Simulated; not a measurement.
## The interstitial Cu_i (void) in LiF (Fm-3m) at charge +1

Aim: the structure, spin and electronic states of Cu_i (void) in LiF (Fm-3m) with charge +1. The model is a cell of 54 host atoms with 1 Cu put in.

Main program and level: unnamed code; plane-wave PAW DFT, PBEsol; relaxation and single points of a defect supercell at fixed charge in a uniform background.

### 1. Set-up

The cell holds 55 atoms: 27 Li, 27 F and 1 Cu. Its edges and angles: a = 8.499 Å, b = 8.499 Å, c = 8.499 Å, α = 60.0°, β = 60.0°, γ = 60.0°. It derives from LiF (space group Fm-3m). Nearest the centre at fractional (0.083, 0.750, 0.750): Cu55 at 0.00 Å, Li17 at 1.73 Å, F54 at 1.73 Å, F16 at 1.73 Å, F12 at 1.73 Å, Li5 at 1.73 Å, Li13 at 1.73 Å, Li35 at 1.73 Å. The cell carries charge +1.

Structure file:

```xyz
55
Lattice="0.0000 6.0099 6.0099 6.0099 0.0000 6.0099 6.0099 6.0099 0.0000" Properties=species:S:1:pos:R:3 pbc="T T T"
Li    0.0000    0.0000    0.0000
F     2.0033    2.0033    2.0033
Li    2.0033    2.0033    0.0000
F     4.0066    4.0066    2.0033
Li    4.0066    4.0066    0.0000
F     6.0099    6.0099    2.0033
Li    2.0033    0.0000    2.0033
F     4.0066    2.0033    4.0066
Li    4.0066    2.0033    2.0033
F     6.0099    4.0066    4.0066
Li    6.0099    4.0066    2.0033
F     8.0132    6.0099    4.0066
Li    4.0066    0.0000    4.0066
F     6.0099    2.0033    6.0099
Li    6.0099    2.0033    4.0066
F     8.0132    4.0066    6.0099
Li    8.0132    4.0066    4.0066
F    10.0165    6.0099    6.0099
Li    0.0000    2.0033    2.0033
F     2.0033    4.0066    4.0066
Li    2.0033    4.0066    2.0033
F     4.0066    6.0099    4.0066
Li    4.0066    6.0099    2.0033
F     6.0099    8.0132    4.0066
Li    2.0033    2.0033    4.0066
F     4.0066    4.0066    6.0099
Li    4.0066    4.0066    4.0066
F     6.0099    6.0099    6.0099
Li    6.0099    6.0099    4.0066
F     8.0132    8.0132    6.0099
Li    4.0066    2.0033    6.0099
F     6.0099    4.0066    8.0132
Li    6.0099    4.0066    6.0099
F     8.0132    6.0099    8.0132
Li    8.0132    6.0099    6.0099
F    10.0165    8.0132    8.0132
Li    0.0000    4.0066    4.0066
F     2.0033    6.0099    6.0099
Li    2.0033    6.0099    4.0066
F     4.0066    8.0132    6.0099
Li    4.0066    8.0132    4.0066
F     6.0099   10.0165    6.0099
Li    2.0033    4.0066    6.0099
F     4.0066    6.0099    8.0132
Li    4.0066    6.0099    6.0099
F     6.0099    8.0132    8.0132
Li    6.0099    8.0132    6.0099
F     8.0132   10.0165    8.0132
Li    4.0066    4.0066    8.0132
F     6.0099    6.0099   10.0165
Li    6.0099    6.0099    8.0132
F     8.0132    8.0132   10.0165
Li    8.0132    8.0132    8.0132
F    10.0165   10.0165   10.0165
Cu    9.0148    5.0082    5.0082
```

Known beforehand: the electronic dielectric constant, 2.09, and the static one, 9.46, from a response run on this crystal (DFPT, PBEsol) at that run's own cell.

The cell's shortest repeat is 8.5 Å.

### 2. Relaxation, PBEsol

Each atom starts 0.05 Å or so off its site in a random direction: a symmetric start keeps its symmetry, and would miss off-centre moves and Jahn–Teller distortions. Forces are taken at one point at (¼, ¼, ¼). The cell holds 1 electron fewer than the neutral one, with a uniform background that keeps it neutral on the whole.

qp1.relax/input.yaml reads:

```yaml
crystal:
  lattice:
    - [0.0, 2.00329385, 2.00329385]
    - [2.00329385, 0.0, 2.00329385]
    - [2.00329385, 2.00329385, 0.0]
  atoms:
    - { symbol: Li, position: [0.0, 0.0, 0.0] }
    - { symbol: F, position: [0.5, 0.5, 0.5] }
  supercell: [3, 3, 3]
  defects: [{ interstitial: { symbol: Cu, position: [0.083333, 0.75, 0.75] } }]
total_charge: 1
basis:
  ecutwfc: 420
  xc_grid: 2
hamiltonian:
  xc: pbesol
  pseudopotentials: { kind: paw, paw: { folder: soft_1 }, xc_functional: pbe }
kpoints:
  mp_grid: { grid: [1, 1, 1], shift: [0.25, 0.25, 0.25] }
scf:
  occupations: { method: fixed }
  max_iter: 80
output:
  forces: true
  charged_corrections: { epsilon: 2.09, static_epsilon: 9.46 }
relax:
  f_tol: 0.02
  max_steps: 80
  random_displacement: { amplitude: 0.05, seed: 5964 }
checkpoint:
  write: "../qp1.relax.run"
  compress: false
  write_wavefunctions: true
  write_every: 100000
```

Launch:

```
$ dft run input.yaml --threads 4 --pin off --max-ram 7536MiB --backend cpu --events-out ev --progress --plain --runs-dir out
```

Numbers of over 12 decimals in the logs are rounded to 6 here.

Output:

```text
[... repeated set-up lines and file paths are left out, and long positions are rounded to six places ...]
Engine: dft, aarch64-unknown-linux-gnu
Pseudopotentials: kind: paw
Pseudopotential: Li, paw, valence charge 3, recommended cutoff 420 eV (normal), soft_1/Li.paw
Pseudopotential: F, paw, valence charge 7, recommended cutoff 420 eV (normal), soft_1/F.paw
Pseudopotential: Cu, paw, valence charge 19, recommended cutoff 420 eV (normal), soft_1/Cu.paw
Functional definition: PBEsol
  exchange = pbesol_x
  correlation = pbesol_c
Crystal: 55 atoms, lattice volume = 434.138 Å³
Basis set: ecut = 420 eV, 8441 PW (Γ), exchange–correlation on 120×120×120 points (8 copies of the dense FFT grid, shifted against one another)
Bands: 199, of which v1, the nominal top of the filled ones, is band 144 counted from 1 (143 counted from 0)
Symmetry: 1 space group operations
k-points: 1
Non-local potential: Li, projectors of the file, l = 0: 3, l = 1: 2, l = 2: 1
Non-local potential: F, projectors of the file, l = 0: 2, l = 1: 2, l = 2: 1
Non-local potential: Cu, projectors of the file, l = 0: 3, l = 1: 2, l = 2: 3, l = 3: 1
PAW form: soft (Blöchl's): semilocal exchange-correlation on the pseudo side does not see the compensation charge
PAW frozen core: F, regenerated for the run's functional, and the local potential with it (the file was generated under x = pbe(κ = 0.804, μ = 0.219515), c = pbe(β = 0.066725))
PAW frozen core: Cu, regenerated for the run's functional, and the local potential with it (the file was generated under x = pbe(κ = 0.804, μ = 0.219515), c = pbe(β = 0.066725))
PAW one-centre angular grid: Li, 110 points (default); XC on 64 Gauss nodes
PAW one-centre angular grid: F, 110 points (default); XC on 64 Gauss nodes
PAW one-centre angular grid: Cu, 590 points (default); XC on 64 Gauss nodes
Initial density: superposition of atomic densities (chi_scale 0.1, normalization cell, long waves kept (reshape's long-wave potential 0.99 eV rms))
Initial wavefunctions: pseudopotential atomic-orbital guess
Functional: x = pbesol(κ = 0.804, μ = 0.123457), c = pbesol(β = 0.046)
SCF iter   1: F=—  HF=-33792.628143 eV  |F-HF|=—  |Δ(HF+E_count)|=         —  Δρ=1.70e-1  dr2=1.00e2  ethr=3.10e-3  ⟨swp⟩=5.0  Hψ=735  notcnv=0  defer=52
preconditioner: auto → Resta (q_TF=auto, 2.548 Å⁻¹)  ε∞=2.9  [insulator: Δε(μ)=1.081 eV  Ē_g=19.286 eV  n_scr=112 (ndim 8)  ℏωp=26.4 eV  f_vac=0.000  ε∞_Penn≈2.9]
SCF iter   2: F=—  HF=-33763.598157 eV  |F-HF|=—  |Δ(HF+E_count)|=    2.90e1  Δρ=4.49e-2  dr2=8.18e0  ethr=3.10e-3  ⟨swp⟩=4.0  Hψ=581  notcnv=0  defer=52
SCF iter   3: F=—  HF=-33760.123085 eV  |F-HF|=—  |Δ(HF+E_count)|=    3.48e0  Δρ=3.02e-2  dr2=4.52e0  ethr=2.84e-3  ⟨swp⟩=2.0  Hψ=360  notcnv=0  defer=50
SCF iter   4: F=—  HF=-33759.771232 eV  |F-HF|=—  |Δ(HF+E_count)|=   3.52e-1  Δρ=2.58e-2  dr2=1.24e0  ethr=1.57e-3  ⟨swp⟩=3.0  Hψ=358  notcnv=0  defer=51
SCF iter   5: F=—  HF=-33760.294630 eV  |F-HF|=—  |Δ(HF+E_count)|=   5.23e-1  Δρ=1.64e-2  dr2=7.25e-1  ethr=4.31e-4  ⟨swp⟩=2.0  Hψ=353  notcnv=0  defer=53
SCF iter   6: F=—  HF=-33760.164311 eV  |F-HF|=—  |Δ(HF+E_count)|=   1.30e-1  Δρ=1.99e-2  dr2=8.90e-1  ethr=2.52e-4  ⟨swp⟩=2.0  Hψ=353  notcnv=0  defer=53
SCF iter   7: F=—  HF=-33760.001866 eV  |F-HF|=—  |Δ(HF+E_count)|=   1.62e-1  Δρ=6.17e-3  dr2=8.38e-2  ethr=2.52e-4  ⟨swp⟩=2.0  Hψ=299  notcnv=0  defer=52
SCF iter   8: F=—  HF=-33759.991354 eV  |F-HF|=—  |Δ(HF+E_count)|=   1.05e-2  Δρ=7.32e-4  dr2=1.27e-3  ethr=2.91e-5  ⟨swp⟩=2.0  Hψ=353  notcnv=0  defer=53
SCF iter   9: F=—  HF=-33759.991654 eV  |F-HF|=—  |Δ(HF+E_count)|=   3.00e-4  Δρ=3.11e-4  dr2=2.43e-4  ethr=4.42e-7  ⟨swp⟩=2.0  Hψ=267  notcnv=0  defer=52
SCF iter  10: F=-33759.991614 eV  HF=-33759.991615 eV  |F-HF|=1.08e-6  |Δ(HF+E_count)|=   3.85e-5  Δρ=2.73e-5  dr2=2.28e-6  ethr=3.47e-9  ⟨swp⟩=3.0  Hψ=648  notcnv=0
SCF 1 converged in 10 iterations: F = -33759.991614 eV  dr2 = 2.28e-6
  greatest PAW one-centre occupation: 1.001 electrons in one spin orbital (limit 2), on the Cu atom at site 54 (counted from 0), in its partial waves of l = 1
relax step   1: F+E_penalty+E_count = -33759.99161400 eV  Δ(F+E_penalty+E_count) = +0.000e0 eV  max|allowed force component| = 3.733e0 eV/Å  Δτ_max = 0.0000 Å  (10 SCF iters, dr2 threshold 1.00e-5 eV, accepted)
[... the SCF cycles and remarks between the steps are left out from here to the last step ...]
relax step   2: F+E_penalty+E_count = -33762.62814465 eV  Δ(F+E_penalty+E_count) = -2.637e0 eV  max|allowed force component| = 2.535e0 eV/Å  Δτ_max = 0.0765 Å  (6 SCF iters, dr2 threshold 1.00e-4 eV, accepted)
relax step   3: F+E_penalty+E_count = -33765.33556618 eV  Δ(F+E_penalty+E_count) = -2.707e0 eV  max|allowed force component| = 1.019e0 eV/Å  Δτ_max = 0.1970 Å  (6 SCF iters, dr2 threshold 1.00e-4 eV, accepted)
relax step   4: F+E_penalty+E_count = -33766.04287160 eV  Δ(F+E_penalty+E_count) = -7.073e-1 eV  max|allowed force component| = 2.448e-1 eV/Å  Δτ_max = 0.2000 Å  (6 SCF iters, dr2 threshold 1.00e-4 eV, accepted)
relax step   5: F+E_penalty+E_count = -33766.07521008 eV  Δ(F+E_penalty+E_count) = -3.234e-2 eV  max|allowed force component| = 4.204e-1 eV/Å  Δτ_max = 0.2000 Å  (9 SCF iters, dr2 threshold 3.74e-6 eV, accepted)
relax step   6: F+E_penalty+E_count = -33766.12888835 eV  Δ(F+E_penalty+E_count) = -5.368e-2 eV  max|allowed force component| = 2.637e-1 eV/Å  Δτ_max = 0.2000 Å  (8 SCF iters, dr2 threshold 1.10e-5 eV, accepted)
relax step   7: F+E_penalty+E_count = -33766.18349034 eV  Δ(F+E_penalty+E_count) = -5.460e-2 eV  max|allowed force component| = 9.794e-2 eV/Å  Δτ_max = 0.2000 Å  (7 SCF iters, dr2 threshold 2.74e-5 eV, accepted)
relax step   8: F+E_penalty+E_count = -33766.24082189 eV  Δ(F+E_penalty+E_count) = -5.733e-2 eV  max|allowed force component| = 2.436e-1 eV/Å  Δτ_max = 0.2000 Å  (10 SCF iters, dr2 threshold 1.32e-6 eV, accepted)
relax step   9: F+E_penalty+E_count = -33766.29669759 eV  Δ(F+E_penalty+E_count) = -5.588e-2 eV  max|allowed force component| = 8.418e-2 eV/Å  Δτ_max = 0.2000 Å  (7 SCF iters, dr2 threshold 8.18e-6 eV, accepted)
relax step  10: F+E_penalty+E_count = -33766.31493667 eV  Δ(F+E_penalty+E_count) = -1.824e-2 eV  max|allowed force component| = 7.548e-2 eV/Å  Δτ_max = 0.2000 Å  (10 SCF iters, dr2 threshold 8.47e-7 eV, accepted)
relax step  11: F+E_penalty+E_count = -33766.32110210 eV  Δ(F+E_penalty+E_count) = -6.165e-3 eV  max|allowed force component| = 8.245e-3 eV/Å  Δτ_max = 0.0634 Å  (7 SCF iters, dr2 threshold 6.81e-7 eV, accepted)
iter 1 solved again at ethr=1.96e-10 eV; its pass at ethr=3.10e-3 eV (dr2=5.64e-7 eV) is discarded
SCF iter   1: F=—  HF=-33766.321023 eV  |F-HF|=—  |Δ(HF+E_count)|=         —  Δρ=1.27e-5  dr2=5.65e-7  ethr=1.96e-10  ⟨swp⟩=1.0  Hψ=462  notcnv=0  defer=46
SCF iter   2: F=—  HF=-33766.321102 eV  |F-HF|=—  |Δ(HF+E_count)|=   7.96e-5  Δρ=7.20e-6  dr2=2.09e-7  ethr=1.96e-10  ⟨swp⟩=2.0  Hψ=293  notcnv=0  defer=46
SCF iter   3: F=-33766.321102 eV  HF=-33766.321102 eV  |F-HF|=6.59e-8  |Δ(HF+E_count)|=   6.02e-8  Δρ=5.51e-6  dr2=8.63e-8  ethr=3.47e-11  ⟨swp⟩=4.0  Hψ=496  notcnv=0
SCF 12 converged in 3 iterations: F = -33766.321102 eV  dr2 = 8.63e-8
relax step  12: F+E_penalty+E_count = -33766.32110218 eV  Δ(F+E_penalty+E_count) = -7.333e-8 eV  max|allowed force component| = 8.149e-3 eV/Å  Δτ_max = 0.0000 Å  (3 SCF iters, accepted)
NSCF: frozen V_eff on 1 k-points
the band table was solved once a step of the walk had ended and its energy, with any forces and stress, was formed, with the checks that follow a solve (924 applications of the Hamiltonian). They found nothing against the state; [...]
SCF converged after 3 iterations
Free energy (F): -33766.321102 eV
Harris-Foulkes:  -33766.321102 eV  (|F-HF|=6.59e-8)
Internal energy: -33766.321102 eV  (E = F + TS)
E sigma→0 (E₀):  -33766.321102 eV
Fermi energy:    5.611457 eV
--- Per-component energies (eV) ---
  E_band       = -3552.150954
  E_kinetic    = 6085.732390
  E_local      = -23981.721992  (includes V_loc(G=0)·N_el)
  E_nonlocal   = 2758.078476
  E_hartree    = 8920.660202
  E_xc         = -2378.817871
  E_vxc        = -3073.486045  (∫ρ·V_xc dr)
  E_paw        = -7759.675220  (= ΣΔE_a)
  E_vpaw       = -3182.100565  (= ΣTr[D̂ρ^β])
  E_aug_tail   = 0.027491  (compensation charges beyond the density's cutoff)
  E_ewald      = -17411.956732
  E_core_change = 1.352155  (= ΣΔE_core)
  E_smearing   = -0.000000  (= −TS)
  E_closure    = -0.000000  (closes the sum)
  E_deformation_potential = 16.388431  (in the stress; not in F)
  Σ components = -33766.321102   (vs F -33766.321102, Δ=0.00e0)
--- Forces (eV/Å), atoms counted from 1 ---
  atom   1  Li     0.00069956    -0.00351723     0.00139348
  atom   2  F      0.00119729    -0.00147295     0.00175753
  [... 2 atoms left out ...]
  atom   5  Li     0.00714035    -0.00001643    -0.00105309
  [... 6 atoms left out ...]
  atom  12  F      0.00449339    -0.00525108     0.00582418
  atom  13  Li     0.00064057    -0.00072511     0.00039876
  [... 2 atoms left out ...]
  atom  16  F      0.00011925     0.00464544    -0.00691470
  atom  17  Li    -0.00039628    -0.00033083    -0.00077574
  atom  18  F     -0.00814995    -0.00169115     0.00393947
  [... 16 atoms left out ...]
  atom  35  Li    -0.00077441     0.00148011    -0.00067064
  [... 12 atoms left out ...]
  atom  48  F      0.00011277    -0.00043418    -0.00018799
  [... 5 atoms left out ...]
  atom  54  F     -0.00570902    -0.00307536     0.00306538
  atom  55  Cu    -0.00636230     0.00339144    -0.00022311
  max |Σ_I F_I| component: 3.75e-5 eV/Å
--- Charged-cell corrections in eV (Makov–Payne, q = +1.000 e, ε = 9.460) ---
  F (periodic)     = -33766.321102  (uncorrected; the corrections below are reported, never added to it)
  E_corr1          = +0.290309  (monopole, q²α_M/2εL)
  F Makov-Payne    = -33766.030793  (F + E_corr1; no measured alignment; for a localised charge, not one spread in a band: unchecked)
  no potential alignment in this run, which stands beside a crystal: run the host's input off dft write-host-input, and read the two finished runs by dft place-levels (neither reads a slab, a wire or a sheet, whose cell leaves a vacuum)
--- Band table (eV) ---
  k-point 0: bands = ["-104.4734", "-62.2592", "-61.9949", "-61.9918", [... 191 left out ...] "18.8705", "18.8906", "18.9824", "19.3192"]
--- Relaxed structure (12 steps of the walk, 12 accepted, 0 SCFs on fresh bases) ---
  F+E_penalty+E_count = -33766.32110218 eV   max|allowed force component| = 8.149e-3 eV/Å
  atoms:
    - { symbol: Li, position: [0.003650, -0.008178, 0.008020] }
    - { symbol: F, position: [0.170150, 0.162711, 0.163644] }
    [... 2 atoms left out ...]
    - { symbol: Li, position: [-0.073874, 0.223760, 0.591142] }
    [... 6 atoms left out ...]
    - { symbol: F, position: [0.166499, 0.501503, 0.832335] }
    - { symbol: Li, position: [-0.000452, 0.652026, 0.015314] }
    [... 2 atoms left out ...]
    - { symbol: F, position: [0.183550, 0.822380, 0.474758] }
    - { symbol: Li, position: [-0.000716, 0.653108, 0.665103] }
    - { symbol: F, position: [0.185300, 0.823139, 0.851365] }
    [... 16 atoms left out ...]
    - { symbol: Li, position: [0.349452, 0.652238, 0.665190] }
    [... 12 atoms left out ...]
    - { symbol: F, position: [0.835850, 0.493015, 0.836587] }
    [... 5 atoms left out ...]
    - { symbol: F, position: [0.808670, 0.822038, 0.849588] }
    - { symbol: Cu, position: [0.031349, 0.908220, 0.697893] }
```

The job ended after 43 s (4 threads of Arm Neoverse V2, shared host; peak memory 0.86 GiB; 2.6 min of CPU time).

Relaxation path:

```
step  energy less that of the first step (eV)  largest force component (eV/Å)
   1                                   0.0000                          3.7330
   2                                  -2.6365                          2.5347
   3                                  -5.3440                          1.0191
   4                                  -6.0513                          0.2448
   5                                  -6.0836                          0.4204
   6                                  -6.1373                          0.2637
   7                                  -6.1919                          0.0979
   8                                  -6.2492                          0.2436
   9                                  -6.3051                          0.0842
  10                                  -6.3233                          0.0755
  11                                  -6.3295                          0.0082
  12                                  -6.3295                          0.0081
```

The atoms that moved most (Å, from the sites as typed, ahead of the random displacement, the mean shift of all atoms taken out):

```
atom      dx      dy      dz  length
 Li5   0.894  -0.895   0.898   1.552
Cu55   0.641  -0.623   0.636   1.097
Li11   0.159   0.213   0.158   0.309
 Li9  -0.213  -0.158   0.156   0.307
Li47   0.155  -0.156  -0.211   0.304
 F18   0.051   0.223   0.048   0.234
 F54   0.033  -0.048  -0.218   0.226
 F16  -0.214  -0.047   0.033   0.222
```

The largest force component ends at 0.0081 eV/Å, within the tolerance of 0.02 eV/Å. The energy fell by 6.33 eV, counted from the randomly displaced start.

Neighbours of Cu55 at the end:

```
atom  distance (Å)
 F18         1.937
 F54         1.945
 F16         1.947
 Li5         2.190
 F42         2.457
  F4         2.463
Li13         2.465
Li35         2.468
 F40         2.473
Li17         2.475
```

(Continued in part 2 of 2.)

[Logs are printed without paths, hosts, clocks, repeated set-up lines and the standing remarks that a program may print on its own settings, such as how far it seeks lower states.]

[Hosts, paths, dates, database ids (printed as entryN), source tags and the programs' standing remarks are cut or masked in the printed files.]

[A defect's name tells the site on which it was built; relaxed atoms can leave that site.]

[For some hosts the program warned that the k-mesh of the response run may be too coarse for force constants and the static dielectric constant; such warnings are not shown here.]
